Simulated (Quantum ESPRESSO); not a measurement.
# Easy axis of MnBr2 with Quantum ESPRESSO

Aim: the energy of MnBr2 with its moments along several crystal axes.

Calculated with Quantum ESPRESSO 7.5; PBE; plane waves with PseudoDojo 0.4.1 SR PBE standard potentials, then spin–orbit coupling on the fully relativistic files of the same set.

This is a report of a sequence of runs, with most program output left out.

The database entry behind the starting cell has ideal inner coordinates that were not refined, so it need not match the best structure at ambient conditions.

### Step 1. Starting point

It takes space group P-3m1 (No. 164, trigonal). The conventional cell has a = 3.820 Å, b = 3.820 Å, c = 6.190 Å, α = 90.00°, β = 90.00°, γ = 120.00°. Mn has 6 Br at 2.69 Å nearest. Nearest to Br lie 3 Mn at 2.69 Å. Farther neighbours and most contacts between anions are not listed.

The cell comes from the Crystallography Open Database.

The settings of this session are cheaper than careful work needs (see the inputs), so it shows what such settings give, not the properties of the crystal.

### Step 2. Collinear run on scalar-relativistic files

pw.in

```
&CONTROL
  calculation = 'scf'
  prefix = 'pwscf'
  outdir = './tmp'
  pseudo_dir = './pseudo'
  disk_io = 'low'
/
&SYSTEM
  ibrav = 0
  celldm(1) = 8
  nat = 3
  ntyp = 2
  ecutwfc = 72
  nbnd = 24
  occupations = 'smearing'
  smearing = 'fd'
  degauss = 0.00734986
  nspin = 2
  starting_magnetization(1) = 0.3
  starting_magnetization(2) = 0
/
&ELECTRONS
  conv_thr = 6d-11
  electron_maxstep = 150
  mixing_beta = 0.3
/
ATOMIC_SPECIES
Mn     54.9380 Mn.upf
Br     79.9040 Br.upf
CELL_PARAMETERS alat
   0.9023442245088    0.0000000000000    0.0000000000000
  -0.4511721122544    0.7814530213931    0.0000000000000
   0.0000000000000    0.0000000000000    1.4621755889292
ATOMIC_POSITIONS crystal
Mn      0.0000000000    0.0000000000    0.0000000000
Br      0.3333333333    0.6666666667    0.2500000000
Br      0.6666666667    0.3333333333    0.7500000000
K_POINTS automatic
6 6 6 0 0 0
```

Command:

```console
$ OMP_NUM_THREADS=1 mpirun -n 4 pw.x -nk 4 -in pw.in > pw.out
```

Elapsed: 32 s, on 4 MPI ranks of Arm Neoverse V2, shared host; peak memory 0.48 GiB; 2.1 min of CPU time.

Spin moment in the atom's sphere by atom:

```csv
atom,spin moment in the atom's sphere (μB)
Mn1,4.44
Br2,0.11
Br3,0.11
```

Read from the output:

* smearing term TS: 1.29e-4 eV
* magnetization: 5 μB
* absolute magnetization: 5 μB
* final state: ferromagnetic

### Step 3. One pass along [001] on 8×8×8

Each pass runs in a folder of its own that holds a copy of a collinear save from that input. The collinear spin density is turned to the axis, and its potential is diagonalised once with spin–orbit coupling on fully relativistic PseudoDojo files; the sums over occupied states, with the smearing term, are then compared.

pass.in

```
&CONTROL
  calculation = 'nscf'
  prefix = 'pwscf'
  outdir = './tmp'
  pseudo_dir = './pseudo_fr'
  disk_io = 'nowf'
/
&SYSTEM
  ibrav = 0
  celldm(1) = 8
  nat = 3
  ntyp = 2
  ecutwfc = 72
  nbnd = 44
  occupations = 'smearing'
  smearing = 'fd'
  degauss = 0.00734986
  noncolin = .true.
  lspinorb = .true.
  lforcet = .true.
  starting_magnetization(1) = 0.3
  angle1(1) = 0
  angle2(1) = 0
  starting_magnetization(2) = 0
  angle1(2) = 0
  angle2(2) = 0
/
&ELECTRONS
  conv_thr = 6d-11
  electron_maxstep = 150
  mixing_beta = 0.3
  startingpot = 'file'
  startingwfc = 'random'
  diago_thr_init = 1d-09
  diago_full_acc = .true.
/
ATOMIC_SPECIES
Mn     54.9380 Mn.upf
Br     79.9040 Br.upf
CELL_PARAMETERS alat
   0.9023442245088    0.0000000000000    0.0000000000000
  -0.4511721122544    0.7814530213931    0.0000000000000
   0.0000000000000    0.0000000000000    1.4621755889292
ATOMIC_POSITIONS crystal
Mn      0.0000000000    0.0000000000    0.0000000000
Br      0.3333333333    0.6666666667    0.2500000000
Br      0.6666666667    0.3333333333    0.7500000000
K_POINTS automatic
8 8 8 0 0 0
```

Command:

```console
$ OMP_NUM_THREADS=1 mpirun -n 4 pw.x -nk 4 -in pass.in > pass.out
```

The job ended after 2 min (4 MPI ranks; peak memory 0.45 GiB; 7.9 min of CPU time).

### Step 4. One pass along [100] on 8×8×8

Edit pass.in of step 3 so:

```diff
@@ -21,6 +21,6 @@
   starting_magnetization(1) = 0.3
-  angle1(1) = 0
+  angle1(1) = 90
   angle2(1) = 0
   starting_magnetization(2) = 0
-  angle1(2) = 0
+  angle1(2) = 90
   angle2(2) = 0
```

It took 4.4 min on 4 MPI ranks; peak memory 0.45 GiB.

### Step 5. One pass along [210] on 8×8×8

Edit pass.in of step 4 so:

```diff
@@ -22,6 +22,6 @@
   angle1(1) = 90
-  angle2(1) = 0
+  angle2(1) = 30
   starting_magnetization(2) = 0
   angle1(2) = 90
-  angle2(2) = 0
+  angle2(2) = 30
 /
```

Elapsed: 4.4 min, on 4 MPI ranks; peak memory 0.45 GiB; 18 min of CPU time.

### Step 6. The smearing term

The sum of energies times occupations is what pw.x prints as eband (for fewer than 100 k points). With Fermi–Dirac smearing the quantity to compare holds −TS as well, computed here from the energies and weights in the run's XML file (meV a cell, from the first axis, mesh 8×8×8):

```csv
axis,plain sum,−TS,free energy
[001],0.0000,0.0000,0.0000
[100],0.0271,0.0022,0.0294
[210],0.0271,0.0022,0.0294
```

### Step 7. Side by side

A pass yields neither state nor moment: for the force theorem these columns are the collinear run's. Anisotropy, by row:

```csv
way,mesh,axis,state,energy less the first axis' (meV a primitive cell),largest spin moment (μB),CPU time (s)
force theorem,8x8x8,[001],ferromagnetic,0,4.436,472.5
force theorem,8x8x8,[100],ferromagnetic,0.02937,4.436,1055
force theorem,8x8x8,[210],ferromagnetic,0.02937,4.436,1064
```

### Step 8. What came out

- state: ferromagnetic
- largest spin moment: 4.44 μB
- easy axis of those tried: not resolved
- energy along [100] less [001] (force theorem): 0.0294 meV a primitive cell, 0.060 MJ/m³

**Reading.** On 8×8×8, leaving out the smearing term would shift a difference by 0.0022 meV, against 0.029 meV for the largest. Differences this small usually change with the mesh, so the easy axis is taken as not resolved. One mesh cannot show that the size is converged. Shape anisotropy is not included. The moments were started parallel in the primitive cell; if the crystal orders otherwise, its anisotropy is another. Energies are free energies at an electronic temperature of 1160 K, which lowers moments and differences where the moments are itinerant. No Hubbard term acts here. In such compounds local and semilocal functionals without one often delocalise the d electrons, and can shrink or lose moments and miss the size, sign and order of the couplings. The cutoff lies under the 96 Ry that these files are usually run at.

[Logs and program files are shortened in this print: banners, set-up blocks, solver, clock and traceback lines can be left out without a mark of their own.]

[Logs are printed without paths, hosts, clocks, repeated set-up lines and the standing remarks that a program may print on its own settings, such as how far it seeks lower states.]

[Hosts, paths, dates, database ids (printed as entryN), source tags and the programs' standing remarks are cut or masked in the printed files.]

[Where a cell is said to come from a database of computed structures, the database is the Materials Project.]
